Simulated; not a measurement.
# The hydrogen on a lattice site H_I in NaI (Fm-3m) at charge −1, part 2 of 2

Aim: the structure, spin and electronic states of H_I in NaI (Fm-3m) with charge −1. The model is a cell of 54 host atoms with 1 I taken out and 1 H put in.

Plane-wave PAW DFT, PBEsol; relaxation and single points of a defect supercell at fixed charge in a uniform background.

So far: Set-up; Relaxation, PBEsol.

### Step 3. Levels and charges at this geometry

Level of this step: plane-wave PAW DFT, PBEsol; single point of a charged defect supercell on the structure relaxed with PBEsol; PAW set soft_1.

The relaxed structure is kept and the sampling changed to a 2×2×2 shifted mesh. This run also reports how far each state near the gap is spread, and the spin density at the nuclei.

The sampling is now a 2×2×2 shifted mesh.

qm1_M1.point/input.yaml reads:

```yaml
crystal:
  checkpoint: "../qm1_M1.relax.run"
  host: checkpoint
total_charge: -1
basis:
  ecutwfc: 420
  xc_grid: 2
hamiltonian:
  xc: pbesol
  pseudopotentials: { kind: paw, paw: { folder: soft_1 }, xc_functional: pbe }
kpoints:
  mp_grid: { grid: [2, 2, 2], shift: [0.5, 0.5, 0.5] }
magnetization:
  spin_polarized: true
  initial_magnetization: 1
  spin_locking: { lock_magnetization: hard }
scf:
  occupations: { method: fermi_dirac, width: 0.01 }
  max_iter: 100
output:
  forces: true
  eigenvalues: true
  charged_corrections:
    epsilon: 3.48
    static_epsilon: 7.34
    defect_position: [0.5, 0.5, 0.5]
  eigenstates: { localisation: true }
  populations: true
  efg: {}
  band_densities: [{ bands: [v1, v1] }, { bands: [c1, c1] }]
  write_density: true
  write_potential: true
  volumetric_format: npy
checkpoint:
  read: "../qm1_M1.relax.run"
  write: "../qm1_M1.point.run"
  compress: false
  write_wavefunctions: false
  write_every: 100000
```

Run with:

```sh
$ dft run input.yaml --threads 4 --pin off --max-ram 15073MiB --backend cpu --events-out ev --progress --plain --runs-dir out
```

Numbers of over 12 decimals in the logs are rounded to 6 here.

The log of the run:

```text
[...]
crystal.checkpoint: the structure is that of <dir>, a `relax` run, at its step 14: its result, under pbesol at a charge of -1 e; 54 atoms read, 0 with a starting moment; crystal.structure_sha256 for this input is
I: output.efg is read without spin–orbit coupling, which moves field gradients at and beside such atoms by some per cent and up to a factor of two; PAW files take it under magnetization.noncollinear and magnetization.spin_orbit
[...]
Crystal: 54 atoms, lattice volume = 1771.634 Å³
Basis set: ecut = 420 eV, 34621 PW (Γ), exchange–correlation on 192×192×192 points (8 copies of the dense FFT grid, shifted against one another)
Bands: 413, of which v1, the nominal top of the filled ones, is band 344 counted from 1 (343 counted from 0)
Symmetry: 1 space group operations
[...]
k-points: 4 of 8 (time reversal used)
[...]
Stability of the state it starts from, as read at its close in the collinear treatment: not read negative (Ritz values of 1 − χ₀K, real part plus size of imaginary part, from 1.1 to 1.3, by its mixing steps under no symmetry); [...]
Starting moments: Σ|m| = 1 μB on 54 of 54 sites; this step starts from the density that it was given
[...]
iter 1 solved again at ethr=8.04e-6 eV; its pass at ethr=3.10e-3 eV (dr2=5.52e-2 eV) is discarded
[...]
SCF iter   8: F=-233164.339009 eV  HF=-233164.339009 eV  |F-HF|=2.91e-11  |Δ(HF+E_count)|=   1.66e-9  Δρ=4.47e-7 (↑4.47e-7 ↓3.25e-7)  dr2=2.12e-8  dr2_m=4.40e-10  M=1.000 μB ∫|m|=1.033 μB  ethr=1.46e-11  ⟨swp⟩=19.9  Hψ=26988  notcnv=0
SCF 1 converged in 8 iterations: F = -233164.339009 eV  dr2 = 2.12e-8
[...]
SCF converged after 8 iterations
[...]
Magnetization: 1.0000 μB (344.0000 up, 343.0000 down)
Absolute magnetization: 1.0249 μB (∫|ρ↑−ρ↓|, with the PAW one-centre terms)
[...]
Per-site moments (μB) at R_I (Å): [(0.00633534, 1.317252), (0.0038666, 1.317594), (0.00820213, 1.309577), [... 51 left out ...]
Free energy (F): -233164.339009 eV
[...]
Internal energy: -233164.339009 eV  (E = F + TS)
E sigma→0 (E₀):  -233164.339009 eV
Entropy (-TS):   -0.000000 eV (-0.000 meV/atom)
Fermi energy:    7.081617 (↑ 7.413406, ↓ 5.263148) eV
[...]
--- Forces (eV/Å), atoms counted from 1 ---
  atom   1  Na     0.00167186    -0.00738321     0.00096423
  atom   2  I      0.00195940     0.00325247     0.00271350
  [... 9 atoms left out ...]
  atom  12  I      0.02913419    -0.00555636    -0.01764532
  [... 15 atoms left out ...]
  atom  28  H      0.04302730    -0.06672346     0.04451865
  atom  29  Na     0.00431842     0.03095565     0.07945914
  atom  30  I      0.04774425     0.02868242     0.00458322
  [... 2 atoms left out ...]
  atom  33  Na     0.01256198     0.06139217     0.01143621
  [... 1 atom left out ...]
  atom  35  Na    -0.06935595    -0.00452132    -0.01843479
  [... 9 atoms left out ...]
  atom  45  Na     0.07857899     0.03157803     0.00402654
  atom  46  I      0.00434578     0.02837477     0.04713403
  atom  47  Na    -0.02303953    -0.09111062    -0.02297811
  [... 3 atoms left out ...]
  atom  51  Na    -0.01810295    -0.00377730    -0.06965935
  [... 3 atoms left out ...]
  max |Σ_I F_I| component: 2.13e-5 eV/Å
--- PAW observables at the nuclei: V_zz in 10²¹ V/m², potentials from the cell's mean, atoms counted from 1 ---
  [... 22 lines on atoms farther from the defect left out ...]
  atom  12  I  V_zz =    +2.985379   η = 0.5597   by run symmetry: allowed
            electrostatic potential = -8885.513455 V   contact ρ = 1713241.098491 e/Å³   contact ρ_s (e/Å³): all electrons +3.013443, valence +3.006519
  [... 30 lines on atoms farther from the defect left out ...]
  atom  28  H  V_zz =    -0.117152   η = 0.0920   by run symmetry: allowed
[...]
atom  29  Na V_zz =    +0.381850   η = 0.0504   by run symmetry: allowed
[...]
atom  30  I  V_zz =    +3.275408   η = 0.5529   by run symmetry: allowed
[...]
atom  33  Na V_zz =    -0.703530   η = 0.0622   by run symmetry: allowed
[...]
atom  35  Na V_zz =    -0.684053   η = 0.0204   by run symmetry: allowed
[...]
atom  45  Na V_zz =    +0.382247   η = 0.0504   by run symmetry: allowed
[...]
atom  46  I  V_zz =    +3.273595   η = 0.5537   by run symmetry: allowed
[...]
atom  47  Na V_zz =    +0.365813   η = 0.0057   by run symmetry: allowed
[...]
atom  51  Na V_zz =    -0.683414   η = 0.0208   by run symmetry: allowed
[...]
--- Charged-cell corrections in eV (Makov–Payne, q = -1.000 e, ε = 3.480 of the electrons, 7.340 with the ions) ---
[...]
E_corr1          = +0.493845  (monopole, q²α_M/2εL)
  F Makov-Payne    = n/a  (the rows are of the electrons' constant alone; dft place-levels tells what screens the charge)
[...]
--- Band table (eV; the first three rows and the last of 8) ---
[...]
[... further k-points left out ...]
--- Löwdin populations: 54 sites ---
  site symbol       q [e]    m [muB]
     0     Na      8.4091     0.0164
     1      I     17.5758     0.0064
  [... 9 atoms left out ...]
    11      I     17.5762     0.0076
  [... 15 atoms left out ...]
    27      H      1.5443     0.0097
    28     Na      8.4432     0.0756
    29      I     17.5764     0.0075
  [... 2 atoms left out ...]
    32     Na      8.4151     0.0104
  [... 1 atom left out ...]
    34     Na      8.4247     0.0212
  [... 9 atoms left out ...]
    44     Na      8.4434     0.0758
    45      I     17.5764     0.0075
    46     Na      8.4500     0.0829
  [... 3 atoms left out ...]
    50     Na      8.4247     0.0212
  [... 3 atoms left out ...]
  spilling = 0.001822 (of n_electrons = 687.000000)
--- Band densities, each state counted as filled ---
  window                                       electrons  max residual (eV)  cut levels
  bands: [v1, v1]                    1.000000 + 1.000000             2.3e-4           0
  bands: [c1, c1]                    1.000000 + 1.000000             1.5e-4           0
```

The job ended after 9.4 min (4 threads of Arm Neoverse V1, shared host; peak memory 12 GiB).

Under PBEsol at a 2×2×2 shifted mesh the largest force component on this structure is 0.09 eV/Å.

From eigenstates.tsv, first k-point; energies on the run's zero. The participation number counts the atoms that a state is spread over, of 54; bands count from 0.

```
spin  band  energy (eV)  occupation  participation  largest share on  share
down   337        2.801        1.00           16.7               I14   0.13
down   338        2.860        1.00           25.4               I18   0.06
down   339        2.866        1.00           20.7               I14   0.14
down   340        2.981        1.00           26.7               I14   0.07
down   341        2.990        1.00           20.4               I50   0.11
down   342        3.575        1.00            2.0               H28   0.71
down   343        6.900        0.00           51.5              Na29   0.03
down   344        7.742        0.00           37.8              Na45   0.06
down   345        7.893        0.00           31.5              Na47   0.11
down   346        7.968        0.00           39.7               Na7   0.07
down   347        7.976        0.00           37.2              Na49   0.05
  up   338        2.855        1.00           25.4               I18   0.06
  up   339        2.861        1.00           20.6               I14   0.14
  up   340        2.977        1.00           26.6               I14   0.07
  up   341        2.986        1.00           20.3               I50   0.11
  up   342        3.519        1.00            2.0               H28   0.70
  up   343        6.845        1.00           50.7              Na45   0.03
  up   344        7.635        0.00           22.9              Na45   0.11
  up   345        7.755        0.00           23.0              Na47   0.15
  up   346        7.926        0.00           36.2              Na29   0.06
  up   347        7.931        0.00           38.1               Na7   0.06
  up   348        7.965        0.00           38.1              Na13   0.05
```

Valence electrons by atom (Löwdin), nearest atoms first, with the excess over far atoms of the same element, which can also hold differences between inequivalent host sites (the log counts sites from 0):

```
atom  distance from the centre (Å)  electrons  excess
 H28                          0.78      1.544       -
Na33                          2.68      8.415   0.006
Na35                          2.69      8.425   0.015
Na51                          2.69      8.425   0.015
Na29                          3.31      8.443   0.034
Na45                          3.32      8.443   0.034
Na47                          3.32      8.450   0.041
 I30                          4.46     17.576  -0.001
```

The atoms' spheres hold 0.33 of the 1 μB, none over 0.03 μB.

Isotropic hyperfine couplings from the contact spin densities (Fermi contact term with core polarisation, no dipolar part), the largest:

```
atom  isotope  distance from the centre (Å)  contact spin density (e/Å³)  A (MHz)
 I24     127I                          4.48                         4.10    547.1
 I40     127I                          4.49                         4.10    547.0
 I22     127I                          4.49                         3.47    463.3
 I44     127I                          4.47                         3.02    402.7
 I12     127I                          4.46                         3.01    402.1
 I30     127I                          4.46                         2.53    337.5
 I46     127I                          4.46                         2.53    337.3
 I26     127I                          4.47                         2.34    312.9
 I10     127I                          4.46                         2.34    312.2
 I42     127I                          6.46                         2.22    295.7
```

Spin density in the bc plane at fractional x = 0.500, through the centre, with atoms of I and H within 0.45 Å of it.

Values in units of 1e-3 e/Å³, 13 rows by 16 columns, each cell a mean:
```
 1.6  0.8  0.3  0.4  0.5  0.3  0.2  0.3  1.0  1.3  0.9  0.3  0.1  0.2  0.8  1.5
 0.8 -0.5 -0.3  0.7  0.2  0.3  0.5  0.9  0.1  0.6  0.8  0.2  0.6  0.3  0.3  0.8
 0.6  0.2  0.6  1.8  0.1  0.9  0.6  0.4 -0.1  0.3  0.4  0.4  0.3  0.1  1.0  0.3
 0.5  0.4  0.2  0.3  0.8  2.8  3.0  1.4  0.2  0.0  0.2  0.5  0.3  0.1  0.2  0.3
 0.5  0.2  0.3  1.3  3.3  5.0  4.8  3.1  1.3  0.5  0.4  0.3  0.2  0.3  0.5  0.7
 0.7  0.0  1.2  0.7  2.9  5.3  4.7  2.3  0.5  0.2  0.3  0.1  0.1  0.7  0.4  0.9
 1.1  0.0 -0.7  1.2  0.7  3.5  4.0  1.6  0.7  2.7  1.0  0.5 -0.1  0.0  1.0  0.4
 0.8  1.0  0.3  1.0  0.1  1.5  2.9  2.0  0.5  3.0  2.8  1.4  0.5  0.2  0.7  0.1
 0.5  0.7  0.7  0.4  0.3  0.6  1.2  1.6  1.1  1.0  1.8  1.7  0.8  0.4  0.3  0.3
 0.2  0.1  0.3  0.3  0.5  0.3  0.1  0.2  0.3  0.7  0.9  0.7  0.0  0.1  0.3  0.4
 0.3  0.3  0.0  0.4  0.2  0.4  0.4  0.9 -0.3  0.1  0.4  0.2  0.0 -0.2  0.6  0.2
 0.8  0.4  0.4  0.8  0.1  0.5  0.5  0.2  0.3  0.3  0.2  0.4  0.2  0.6  0.7  0.2
 1.5  1.3  0.6  0.2  0.2  0.5  0.9  1.0  0.7  0.6  0.5  0.4  0.3  0.2  0.3  0.9
```
Columns run along b (13.6 Å), rows up along c (13.6 Å). Atoms in or near the plane, at fractional coordinates: I at (0.17, 0.16), I at (0.17, 0.50), I at (0.17, 0.83), I at (0.50, 0.17), H at (0.57, 0.48), I at (0.50, 0.83), I at (0.84, 0.16), I at (0.84, 0.50), I at (0.83, 0.83).

Valence density in the bc plane at fractional x = 0.500, through the centre, with atoms of I and H within 0.45 Å of it. It is the smooth field of the valence electrons, not physical close to the nuclei.

Ten steps, logarithmic in the rise over the least value, from '0' (0 e/Å³) to '9' (12 e/Å³), each cell a mean:
```
00011100000000011100000000001110000000
01123321100000122322100000012332210000
01235764310000134665321000123577532100
00236999631000124799842100013589974210
00124799842100013589963210001368985310
00001346543100001235653210000124554321
00000112222100000012222110000001222210
00000000000000000000011000000000000000
00111100000000000000000000001110000000
01223322100000000000000000012332210000
01235775310000000000100000023467532100
00236999631000000001221100013589974210
00123799843100000001343210001368996320
00001345542100000000123210000124554321
00000112221100000000001110000001222210
00000000000000000000000000000000000000
00011100000000011110000000001110000000
01123321100000123332100000012332210000
01235764310000134676421000023467532100
00236999631000124799853100013589974210
00123799842100012479963210001368986320
00001345543100001234543210000124564321
00000112222100000011222110000001222210
00000000000000000000000000000000000000
```
Columns run along b (13.6 Å), rows up along c (13.6 Å). Atoms in or near the plane, at fractional coordinates: I at (0.17, 0.16), I at (0.17, 0.50), I at (0.17, 0.83), I at (0.50, 0.17), H at (0.57, 0.48), I at (0.50, 0.83), I at (0.84, 0.16), I at (0.84, 0.50), I at (0.83, 0.83).

Electrostatic potential energy in the bc plane at fractional x = 0.500, through the centre, with atoms of I and H within 0.45 Å of it. With pseudopotentials it is smooth inside the atoms' cores, unlike the true potential.

Values in eV, 13 rows by 16 columns, each cell a mean:
```
  8   5   5   8   8   8   7   5   8   8   8   7   4   6   8   8
  8 -12 -21 -10   7   8  -2 -24 -15   5   8   5 -23 -17  -3   8
  8   1 -17 -25   0   8   6 -17 -18 -12   8   8  -8 -16 -23   6
  8   8   5  -2   5   8   8   7  -2   2   8   8   8   3   0   7
  8   7   8   8   8   9   9   9   8   8   8   8   7   8   8   8
  7  -8 -18  -2   8   9   9   9   9   8   8   6 -15 -14   4   8
  8  -6 -15 -22   2   8   9   9   4   2   8   7 -16 -10 -19   7
  8   8  -3 -14   2   8   8   9   8   6   8   8   6  -8 -11   6
  8   8   8   8   8   8   8   8   8   8   8   8   8   8   8   8
  8   0  -5   6   8   8   3 -10   1   7   8   6  -4  -1   7   8
  8 -12 -16 -18   5   8   0 -22 -16  -3   8   6 -22 -13 -12   8
  8   6 -13 -23   0   8   8  -5 -20  -9   7   8   1 -17 -21   5
  8   8   8   6   7   8   8   8   7   7   8   8   8   7   6   8
```
Columns run along b (13.6 Å; values clipped at the 3rd and 97th percentile), rows up along c (13.6 Å). Atoms in or near the plane, at fractional coordinates: I at (0.17, 0.16), I at (0.17, 0.50), I at (0.17, 0.83), I at (0.50, 0.17), H at (0.57, 0.48), I at (0.50, 0.83), I at (0.84, 0.16), I at (0.84, 0.50), I at (0.83, 0.83).

From the caveats of place-levels on the PBEsol run of this state at a 2×2×2 shifted mesh, each cut to its opening words:

- charge −1 (1 μB): it parts from the run at its places by a charge that spreads by about 3 Å along one vector (1.9 Å or more is wide), by its potential at epsilon 3.48, taken for [...]
- charge −1 (1 μB): a band-filling correction moves a carrier to the host's band edge, which changes its energy by -0.714 eV
- charge −1 (1 μB): its alignment with the host at atomic sites is doubtful: the cell is too small to show whether the defect's potential has decayed: take a larger one
- charge −1 (1 μB): its moments are held at its close (magnetization.spin_locking), by a field of 0.181 eV a Bohr magneton, and its energy and levels are of the state that this [...]

### Step 4. Results

| Item | Value |
| --- | --- |
| charge | −1 |
| total moment | 1.00 μB, locked in the input |
| energy gained in the first finished relaxation of this state as set up | 0.46 eV, from the randomly displaced start |
| largest displacement from the ideal sites | 0.78 Å |
| neighbours of H28 | Na 2.29, Na 2.30, Na 2.30, Na 3.82, Na 3.82, Na 3.82 Å |
| move of H28 off its site | 0.78 Å |
| states at the filling edge | highest filled above lowest empty |

**Reading.** At charge −1 the cell relaxes by 0.46 eV from its start (a figure that depends in part on that start) in its first finished relaxation; after the last one (PBEsol) atoms stand up to 0.78 Å from the ideal sites. place-levels (PBEsol) holds charge −1 at 1 μB, and puts (0/−1) at 3.63 eV (with band filling) above the valence top, with a gap of 3.59 eV. The energy fell by 0.458 eV from the randomly displaced start; against the sites as typed, H28 ends farthest off, by 0.78 Å, once the mean shift is taken out. H28 ends 0.78 Å from where it was put, so the defect's name tells the start alone. Against a neutral run at the same places, place-levels reads the difference in charge as wide (3.03 Å where it is widest against the cell, wide from 1.92 Å); the carrier so read can be that of either run. Under PBEsol at a 2×2×2 shifted mesh, the highest filled level lies above the lowest empty one, over k-points or spin channels, under a smearing of 0.01 eV. Under PBEsol at a 2×2×2 shifted mesh, the place-levels run that reads this state adds a band-filling term of -0.71 eV, which it does where it finds carriers beyond a band edge of the host. Under PBEsol the spin or a carrier reads as spread out; as far as it is, those hyperfine couplings shrink as the cell grows and aren't those of a centre alone. Limits: PBEsol makes the gap too small and tends to spread out bound carriers; spin–orbit coupling, which can matter with heavy atoms, is left out.

[Logs are printed without paths, hosts, clocks, repeated set-up lines and the standing remarks that a program may print on its own settings, such as how far it seeks lower states.]

[Hosts, paths, dates, database ids (printed as entryN), source tags and the programs' standing remarks are cut or masked in the printed files.]

[A defect's name tells the site on which it was built; relaxed atoms can leave that site.]

[For some hosts the program warned that the k-mesh of the response run may be too coarse for force constants and the static dielectric constant; such warnings are not shown here.]
